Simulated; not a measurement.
## Formation energy and levels of the substitutional impurity Sb_Li in LiTaF6 (R-3)

Aim: at which Fermi levels does Sb_Li in LiTaF6 (R-3) change its charge? The model is a cell of 64 host atoms with 1 Li taken out and 1 Sb put in.

Program: an electronic-structure code. Level of theory: place-levels on LDA runs: charge-transition levels and formation energies with image-charge correction and potential alignment at the atomic sites. Results are calculated unless marked as measured.

## Step 1: The starting structure

The cell holds 64 atoms: 7 Li, 8 Ta, 48 F and 1 Sb. Its edges and angles: a = 10.633 Å, b = 10.633 Å, c = 10.633 Å, α = 56.4°, β = 56.4°, γ = 56.4°. It derives from LiTaF6 (space group R-3). Nearest the centre at fractional (0.250, 0.750, 0.750): Sb25 at 0.00 Å, F28 at 1.95 Å, F31 at 1.95 Å, F30 at 1.95 Å, F32 at 1.95 Å, F29 at 1.95 Å, F27 at 1.95 Å, F47 at 3.65 Å.

As a file:

```xyz
64
Lattice="5.0267 2.9022 8.9092 -5.0267 2.9022 8.9092 0.0000 -5.8043 8.9092" Properties=species:S:1:pos:R:3 pbc="T T T"
Li    0.0000    0.0000    6.6819
Ta    0.0000    0.0000    0.0000
F     0.9809   -1.2412    7.8146
F    -1.5653   -0.2289    7.8146
F     0.5844    1.4701    7.8146
F    -0.9809    1.2412    5.5492
F     1.5653    0.2289    5.5492
F    -0.5844   -1.4701    5.5492
Li    0.0000   -2.9022   11.1365
Ta    0.0000   -2.9022    4.4546
F     0.9809   -4.1433   12.2692
F    -1.5653   -3.1311   12.2692
F     0.5844   -1.4321   12.2692
F    -0.9809   -1.6610   10.0038
F     1.5653   -2.6733   10.0038
F    -0.5844   -4.3722   10.0038
Li   -2.5134    1.4511   11.1365
Ta   -2.5134    1.4511    4.4546
F    -1.5325    0.2099   12.2692
F    -4.0787    1.2222   12.2692
F    -1.9289    2.9211   12.2692
F    -3.4942    2.6923   10.0038
F    -0.9480    1.6800   10.0038
F    -3.0978   -0.0190   10.0038
Sb   -2.5134   -1.4511   15.5911
Ta   -2.5134   -1.4511    8.9092
F    -1.5325   -2.6923   16.7239
F    -4.0787   -1.6800   16.7239
F    -1.9289    0.0190   16.7239
F    -3.4942   -0.2099   14.4584
F    -0.9480   -1.2222   14.4584
F    -3.0978   -2.9211   14.4584
Li    2.5134    1.4511   11.1365
Ta    2.5134    1.4511    4.4546
F     3.4942    0.2099   12.2692
F     0.9480    1.2222   12.2692
F     3.0978    2.9211   12.2692
F     1.5325    2.6923   10.0038
F     4.0787    1.6800   10.0038
F     1.9289   -0.0190   10.0038
Li    2.5134   -1.4511   15.5911
Ta    2.5134   -1.4511    8.9092
F     3.4942   -2.6923   16.7239
F     0.9480   -1.6800   16.7239
F     3.0978    0.0190   16.7239
F     1.5325   -0.2099   14.4584
F     4.0787   -1.2222   14.4584
F     1.9289   -2.9211   14.4584
Li    0.0000    2.9022   15.5911
Ta    0.0000    2.9022    8.9092
F     0.9809    1.6610   16.7239
F    -1.5653    2.6733   16.7239
F     0.5844    4.3722   16.7239
F    -0.9809    4.1433   14.4584
F     1.5653    3.1311   14.4584
F    -0.5844    1.4321   14.4584
Li    0.0000    0.0000   20.0457
Ta    0.0000    0.0000   13.3638
F     0.9809   -1.2412   21.1785
F    -1.5653   -0.2289   21.1785
F     0.5844    1.4701   21.1785
F    -0.9809    1.2412   18.9130
F     1.5653    0.2289   18.9130
F    -0.5844   -1.4701   18.9130
```

Screening for the image-charge correction: ε∞ = 2.33, ε0 = (6.24, 6.24, 6.42), computed on the host (DFPT, LDA).

The cell's shortest repeat is 10.1 Å.

## Step 2: The runs of each charge state

A transition level is the Fermi level at which two charge states cost the same, so each charge needs its own total energy, at its own relaxed structure.

The atoms start from small random displacements, which break the site symmetry. Forces are taken at one point at (¼, ¼, ¼). The cell holds 1 electron fewer than the neutral one, with a uniform background that keeps it neutral on the whole. The electron count is odd, so at least one spin is unpaired; this run locks the moment at 1 μB.

One state's input; the others differ in charge, spin, start and seed, and in occupations where the table says so.

File qp1_M1.relax/input.yaml:

```yaml
crystal:
  lattice:
    - [2.51335179, 1.45108435, 4.45460915]
    - [-2.51335179, 1.45108435, 4.45460915]
    - [0.0, -2.90216864, 4.45460916]
  atoms:
    - { symbol: Li, position: [0.5, 0.5, 0.5] }
    - { symbol: Ta, position: [0.0, 0.0, 0.0] }
    - { symbol: F, position: [0.63733925, 0.24706806, 0.86987386] }
    - { symbol: F, position: [0.24706806, 0.86987386, 0.63733925] }
    - { symbol: F, position: [0.86987386, 0.63733925, 0.24706806] }
    - { symbol: F, position: [0.36266075, 0.75293194, 0.13012614] }
    - { symbol: F, position: [0.75293194, 0.13012614, 0.36266075] }
    - { symbol: F, position: [0.13012614, 0.36266075, 0.75293194] }
  supercell: [2, 2, 2]
  defects: [{ substitution: { at: 24, symbol: Sb } }]
total_charge: 1
basis:
  ecutwfc: 420
  xc_grid: 2
hamiltonian:
  xc: lda
kpoints:
  mp_grid: { grid: [1, 1, 1], shift: [0.25, 0.25, 0.25] }
magnetization:
  spin_polarized: true
  initial_magnetization: 1
  spin_locking: { lock_magnetization: hard }
scf:
  occupations: { method: fixed }
  max_iter: 60
output:
  forces: true
  charged_corrections: { epsilon: 2.33, static_epsilon: [6.24, 6.24, 6.42] }
relax:
  f_tol: 0.02
  max_steps: 80
  random_displacement: { seed: 6160 }
checkpoint:
  write: "../qp1_M1.relax.run"
  compress: false
  write_wavefunctions: true
  write_every: 100000
```

Command:

```bash
> dft run input.yaml --threads 4 --pin off --max-ram 6594MiB --backend cpu --events-out ev --progress --plain --runs-dir out
```

The run of this state that the levels use, under LDA:

File qp1_M1.point/input.yaml:

```yaml
crystal:
  checkpoint: "../qp1_M1.relax.run"
  host: checkpoint
total_charge: 1
basis:
  ecutwfc: 420
  xc_grid: 2
hamiltonian:
  xc: lda
kpoints:
  mp_grid: { grid: [1, 1, 1], shift: [0.25, 0.25, 0.25] }
magnetization:
  spin_polarized: true
  initial_magnetization: 1
  spin_locking: { lock_magnetization: hard }
scf:
  occupations: { method: fermi_dirac, width: 0.01 }
  max_iter: 60
output:
  forces: true
  eigenvalues: true
  charged_corrections:
    epsilon: 2.33
    static_epsilon: [6.24, 6.24, 6.42]
    defect_position: [0.25, 0.75, 0.75]
  eigenstates: { localisation: true }
  populations: true
  efg: {}
checkpoint:
  write: "../qp1_M1.point.run"
  compress: false
  write_wavefunctions: false
  write_every: 100000
```

Relaxations under LDA at one point at (¼, ¼, ¼); times on 4 threads of Intel Xeon Platinum 8488C (Sapphire Rapids), shared host:

| charge | moment (μB) | occupations | outcome | steps | largest displacement against the far atoms (Å) | time |
| --- | --- | --- | --- | --- | --- | --- |
| 0 | 0 | fixed | not converged | - | - | 23 s |
| 0 | 0 | fermi-dirac | converged | 34 | 1.20 | 3.7 min |
| +1 | 1 | fixed | converged | 10 | 0.48 | 2.2 min |
| +2 | 0 | fixed | converged | 12 | 0.43 | 64 s |

Single points under LDA at one point at (¼, ¼, ¼); times on 4 threads of Intel Xeon Platinum 8488C (Sapphire Rapids), shared host:

| charge | moment (μB) | occupations | outcome | time |
| --- | --- | --- | --- | --- |
| 0 | 0 | fermi-dirac | converged | 12 s |
| +1 | 1 | fermi-dirac | converged | 34 s |
| +2 | 0 | fermi-dirac | converged | 11 s |

Distances (Å) from Sb25 to the nearest atoms after relaxation with LDA:

| charge | moment (μB) | 1. | 2. | 3. | 4. | 5. | 6. |
| --- | --- | --- | --- | --- | --- | --- | --- |
| 0 | 0 | F 2.15 | F 2.20 | F 2.29 | F 2.45 | F 2.46 | Ta 2.83 |
| +1 | 1 | F 2.25 | F 2.25 | F 2.25 | F 2.25 | F 2.29 | F 2.30 |
| +2 | 0 | F 2.13 | F 2.13 | F 2.13 | F 2.21 | F 2.21 | F 2.21 |

## Step 3: place-levels, LDA

A charged cell interacts with its images and the background, and its potential has another zero than the host's. place-levels removes the first by a point-charge model, screened by the static dielectric constant since the ions have relaxed around the charge, and the second by comparing potentials at atoms far from the defect.

The host is a run of the defect-free crystal in the same cutoffs, grids and k-points, so that basis and sampling errors cancel in part in the differences. The host is run in a cell of 8 atoms on a matching mesh. Its band edges are searched through the zone by a band path, so the gap is smaller than, or equal to, that on the mesh. Chemical potentials are energies per atom of Li (bcc) and Sb (A7 rhombohedral), run with the same functional and cutoff.

File levels.point.yaml:

```yaml
host:
  run: host.point.run
states: [q0.point.run, qp1_M1.point.run, qp2.point.run]
geometry_from:
  q0.point.run: q0.relax_smeared.run
  qp1_M1.point.run: qp1_M1.relax.run
  qp2.point.run: qp2.relax.run
  host.point.run: host.relax.run
chemical_potentials:
  Li:
    energy: -201.638948
    dataset: "<sha256 of the dataset>"
  Sb:
    energy: -6335.821235
    dataset: "<sha256 of the dataset>"
```

Command:

```bash
> dft place-levels levels.point.yaml -- --threads 4 --pin off --max-ram 6594MiB
```

Numbers of over 12 decimals in the logs are rounded to 6 here.

What it wrote:

```text
[... repeated set-up lines and file paths are left out, and long positions are rounded to six places ...]
(+2/+1) 5.337 eV above the valence edge, 1.218 eV under the conduction edge; not on the lower envelope
(+1/0) 4.546 eV above the valence edge, 2.009 eV under the conduction edge; not on the lower envelope
(+2/0) 4.941 eV above the valence edge, 1.613 eV under the conduction edge: charges between them are lowest nowhere
formation energy of charge +2: -3.331 eV with the Fermi level at the valence edge
formation energy of charge +1: +2.006 eV with the Fermi level at the valence edge
formation energy of charge 0: +6.552 eV with the Fermi level at the valence edge
  edges by lda, gap 6.555 eV; the host is sampled to repeats of 10.05 Å
  the defect's cells are sampled to repeats of 10.05 Å, like sampling
  charge +2: -123386.2104 eV with its correction of +1.916 eV, at epsilon [6.24, 6.24, 6.42], aligned at sites: +0.2412 eV, mean over 21 atomic sites at or beyond 5.03 Å from the defect at [0.2500, 0.7500, 0.7500], with +0.000000 for the charge's moments and [...]
  charge +1: -123380.2242 eV with its correction of +0.658 eV, at epsilon [6.24, 6.24, 6.42], aligned at sites: +0.2994 eV, mean over 21 atomic sites at or beyond 5.03 Å from the defect at [0.2500, 0.7500, 0.7500], with +0.000000 for the charge's moments and [...]
  charge 0: +0.000 eV for its dipole among its images, +0.000 omitted
  of states[2] (qp2.point.run): how wide its charge is, is not read beside other atoms or cores, and a band state would take no correction. [...]
  of states[1] (qp1_M1.point.run): how wide its charge is, is not read beside other atoms or cores, and a band state would take no correction. [...]
  of states[0] (q0.point.run): its displacements don't fall off away from the defect: farther atoms stand 0.087 Å off the host's places. [...]
```

It took 0.16 s on 4 threads of Intel Xeon Platinum 8488C (Sapphire Rapids), shared host.

Levels between the charges placed, in eV above the valence top:

|  | gap (eV) | (+2/+1) | (+1/0) |
| --- | --- | --- | --- |
| LDA | 6.55 | 5.34 | 4.55 |

Corrections by state:

| charge | moment (μB) | image terms and alignment (eV) | band filling (eV) | ε used | over the lowest of its charge, as the program ranks them, band filling apart (eV) |
| --- | --- | --- | --- | --- | --- |
| +2 | 0.0 | 1.916 | - | principal values (6.24, 6.24, 6.42) | 0.000 |
| +1 | 1.0 | 0.658 | - | principal values (6.24, 6.24, 6.42) | 0.000 |
| 0 | 0.0 | 0.000 | - | - | 0.000 |

From the program's caveats on the states, each cut to its opening words:

- charge +2, +1 (1 μB): how wide its charge is, is not read beside other atoms or cores, and a band state would take no correction
- charge +2: its alignment with the host at atomic sites is doubtful: the mean over the far sites moves by -0.6000 eV from their farther parts to their nearer, more than [...]
- charge +2: its displacements don't fall off away from the defect: farther atoms stand 0.043 Å off the host's places
- charge +1 (1 μB): its alignment with the host at atomic sites is doubtful: the mean over the far sites moves by -0.3060 eV from their farther parts to their nearer, more than [...]
- charge +1 (1 μB): it set out from the moments of a save, which an earlier run chose
- charge 0: its displacements don't fall off away from the defect: farther atoms stand 0.087 Å off the host's places

Chemical potentials of the elements' reference phases, run alike. Formation energy by charge state (elemental references; gap 6.55 eV):

| charge | at valence top (eV) | at conduction bottom (eV) | correction included (eV) |
| --- | --- | --- | --- |
| +2 | -3.33 | 9.78 | 1.92 |
| +1 | 2.01 | 8.56 | 0.66 |
| 0 | 6.55 | 6.55 | 0.00 |

| Fermi level (eV) | lowest formation energy (eV) |
| --- | --- |
| 0.00 | -3.33 |
| 0.60 | -2.14 |
| 1.19 | -0.95 |
| 1.79 | 0.24 |
| 2.38 | 1.43 |
| 2.98 | 2.62 |
| 3.58 | 3.82 |
| 4.17 | 5.02 |
| 4.77 | 6.21 |
| 5.36 | 6.55 |
| 5.96 | 6.55 |
| 6.55 | 6.55 |

The lowest state changes at 4.94 eV (+2/0) above the valence top. The step +2/0 skips a computed charge state: negative-U behaviour.

## Step 4: Outcome

| Quantity | Value |
| --- | --- |
| gap of the host | 6.55 eV (LDA) |
| level (plus 2/plus 1) | 5.34 eV above the valence top, not a change between lowest states |
| level (plus 1/0) | 4.55 eV above the valence top, not a change between lowest states |
| level (plus 2/0) | 4.94 eV above the valence top |
| lowest of the charges placed, just above the valence top (0.02 eV) | +2 |
| lowest of the charges placed, just below the conduction bottom (0.02 eV) | 0 |
| lowest formation energy at mid-gap of the charges run, elemental references | 3.22 eV |

What this shows: Of the charges placed (0, +1 and +2), the lowest changes at 4.94 eV (+2/0) above the valence top, in a gap of 6.55 eV. (+2/0) passes over charge +1, which lies 0.40 eV above the two there; a lower structure or spin state of it, if missed, would change that. Charges above +2 and below 0 were not placed, so these runs say nothing of levels that involve them. States placed: +2 at 0 μB; +1 at 1 μB; 0 at 0 μB. Other spin states or structures, where not listed, weren't placed. Corrections reach 1.9 eV, so the cell is small for these charges and their levels are rough. At charge 0 the atom put in ends up to 1.0 Å from its starting place, so the name tells the start alone and the levels can join different sites. Sb is taken at its element; compounds, which aren't counted here, bound the chemical potentials and would shift these formation energies. The program doubts the alignment of potentials for at least one state, a sign that the cell is small. Keep in mind: one k-point off the zone centre stands for the whole zone; LDA makes the gap too small and tends to spread out bound carriers; where a gas molecule sets a chemical potential or the host's formation energy, its binding is uncorrected; spin–orbit coupling, which can matter with heavy atoms, is left out.

[Logs are printed without paths, hosts, clocks, repeated set-up lines and the standing remarks that a program may print on its own settings, such as how far it seeks lower states.]

[Hosts, paths, dates, database ids (printed as entryN), source tags and the programs' standing remarks are cut or masked in the printed files.]

[Where a table of states has a column of steps, it counts the stored structures, which are thinned; the runs took as many ionic steps or more.]

[A defect's name tells the site on which it was built; relaxed atoms can leave that site.]

[For some hosts the program warned that the k-mesh of the response run may be too coarse for force constants and the static dielectric constant; such warnings are not shown here.]
